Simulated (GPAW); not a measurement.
```xyz
6
Lattice="4.440 0.000 0.000 0.000 5.390 0.000 0.000 0.000 3.370" Properties=species:S:1:pos:R:3 pbc="T T T" subject="FeS2 (Marcasite): one start, several treatments of the self-energy" method="DFT, LDA, plane waves, PAW (and 3 further levels or steps)" program="GPAW 26.7.0" settings_of_one_run="cutoff 600 eV, GPAW PAW setups 1.2.1 data release, 4×4×4 k-mesh, nbands 380" cost="6 runs, 23 min in all on 8 MPI ranks of AMD EPYC 7B13 (Zen 3), shared host (the runs of this entry)" notes="The database entry behind the starting cell differs from later determinations by our own check (an axis about 0.6 % short against later determinations). This run has no spin polarisation, although Fe can carry a moment. The cell and positions come from the Crystallography Open Database and are kept as given unless a step says otherwise. Bands and cutoff are finite, so the gap is not at the basis limit. The miss can reach some tenths of an eV and take either sign; the mesh is an error of its own. The program warns of a poor linear fit in the extrapolation of some level, so the extrapolated values are rough. The 4×4×4 mesh is coarse for this cell, which bears on the long-range parts of exchange and screening. The runs have no spin polarisation. For a closed low-spin shell that is the natural state; where a d or f shell is open it is a constraint, and the gap is then not the crystal’s own." g0w0_godby_needs_plasmon_pole="1.229 eV" one_shot_hse06="2.398 eV" g0w0_extrapolated_in_the_cutoff="1.055 eV" one_shot_pbe0="3.120 eV" g0w0_full_frequency_hilbert_transform="1.242 eV" known_limits="not at the basis limit; no spin polarisation; d states lean on the start; coarse k mesh"
Fe    0.000    0.000    0.000
Fe    2.220    2.695    1.685
S     0.901    2.021    0.000
S     1.319    4.716    1.685
S     3.539    3.369    0.000
S     3.121    0.674    1.685
```

[Paths, hosts, dates, memory and timing lines, banners, echoed tables and standing remarks are left out of the program output.]

[Logs are printed without paths, hosts, clocks, repeated set-up lines and the standing remarks that a program may print on its own settings, such as how far it seeks lower states.]

[Runs of the session that timed out or met a known fault of the program may be left out.]

[Hosts, paths, dates, database ids (printed as entryN), source tags and the programs' standing remarks are cut or masked in the printed files.]
